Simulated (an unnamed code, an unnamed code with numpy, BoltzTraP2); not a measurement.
## SnSe2: electron mobility, acoustic against temperature, fitted and tested on a withheld row

System: SnSe2, 1 Sn and 2 Se in the cell, space group P-3m1. Cell as run: a = 3.811, b = 3.811, c = 6.136 Å, angles 90.0, 90.0, 120.0°, 3 atoms. From the study “SnSe2: polar coupling, polarons and model mobilities”.

Method: DFT PBEsol, scalar-relativistic, plane waves, PAW (unnamed code). Settings shared by all rows: cutoff 420 eV. The relaxation-time mobilities include in-scattering, computed again from the inputs after a first pass without it. The continuum model cannot tell whether a carrier traps itself on a few atoms, as holes do in many halides and oxides. Two models stand side by side: the polaron model dresses the carrier and counts polar modes alone, while the relaxation-time model keeps the bare mass and adds acoustic and impurity scattering, so their mobilities need not agree. Hellwarth's formula also reads low where kT is well under the phonon energy, by about 3kT/2ħω. These are closed-form models on parabolic, isotropic bands, good for trends.

Models at n = N_ionised = 1e16 cm^-3; no intervalley or optical deformation scattering.

Results; the value marked ? is withheld:

```tsv
temperature (K)	electron mobility, acoustic (cm²/Vs)
100	152000
150	82500
200	53600
300	29200
400	19000
500	13600
700	?
```

**Question.** Fit the rows given and predict the electron mobility, acoustic at temperature = 700 K.

**Law.** Phonon-limited mobilities often follow a power of the temperature over a limited range, a straight line of ln μ against ln T. Only rows from 200 K up are used. In symbols, ln μ = c0 + c1 ln T, with electron mobility, acoustic in cm²/Vs.

**Fit.** Least squares on 4 rows: the means are 5.80205 for ln T and 10.1353 for ln μ; the sums about the means are Sxx = 0.469506 and Sxy = -0.702614. So c1 = Sxy/Sxx = -1.4965 and c0 = 10.1353 − c1 × 5.80205 = 18.818.

```tsv
temperature (K)	ln T	ln μ	computed	fit	computed − fit
200	5.2983	10.8893	53600	53588.7	11.3
300	5.7038	10.2819	29200	29209.9	-9.9
400	5.9915	9.8522	19000	18991.0	9.0
500	6.2146	9.5178	13600	13600.4	-0.4
```

The exponent is c1 = -1.5, so μ goes as T^-1.5 over this range. This recovers the T^(−3/2) law that the deformation-potential formula has built in.

**Prediction.** At temperature = 700 K, ln T = 6.5511, the fit gives ln μ = 9.0143, so the law predicts 8219.6 cm²/Vs. The computed value is 8190 cm²/Vs, 29.6 below the prediction. The row lies beyond the fitted rows, so this is an extrapolation.

Measured cost of this study's runs, whether or not they are used above (PBEsol, SnSe2, 3 atoms), all on 4 threads of Arm Neoverse V1, shared host:

| program | run | k-mesh | cutoff | dense mesh | runs | wall time |
| --- | --- | --- | --- | --- | --- | --- |
| unnamed code | SCF | 6×6×4 | 420 eV | – | 1 | 1 s |
| unnamed code | relaxation of atoms | 9×9×6 | 420 eV | – | 1 | 12 s |
| unnamed code | SCF, dense-mesh levels and bands, from a saved state | 9×9×6 | 420 eV | 18×18×10 | 1 | 9.1 s |
| unnamed code | SCF and states at listed k-points, from a saved state | 9×9×6 | 420 eV | – | 3 | 2.5 to 6.2 s each |
| BoltzTraP2 | BoltzTraP2 interpolation and integration | – | – | 18×18×10 | 1 | 6.2 s |
| unnamed code | relaxation of atoms and states at listed k-points | 9×9×6 | 420 eV | – | 6 | 8.6 to 18 s each |
| unnamed code | SCF | 9×9×6 | 420 eV | – | 1 | 6 s |
| unnamed code | DFPT phonons | 9×9×6 | 420 eV | – | 1 | 3.4 min |

[Launcher and loader lines and one remark on files are left out of these logs.]

[Logs are printed without paths, hosts, clocks, repeated set-up lines and the standing remarks that a program may print on its own settings, such as how far it seeks lower states.]

[Hosts, paths, dates, database ids (printed as entryN), source tags and the programs' standing remarks are cut or masked in the printed files.]
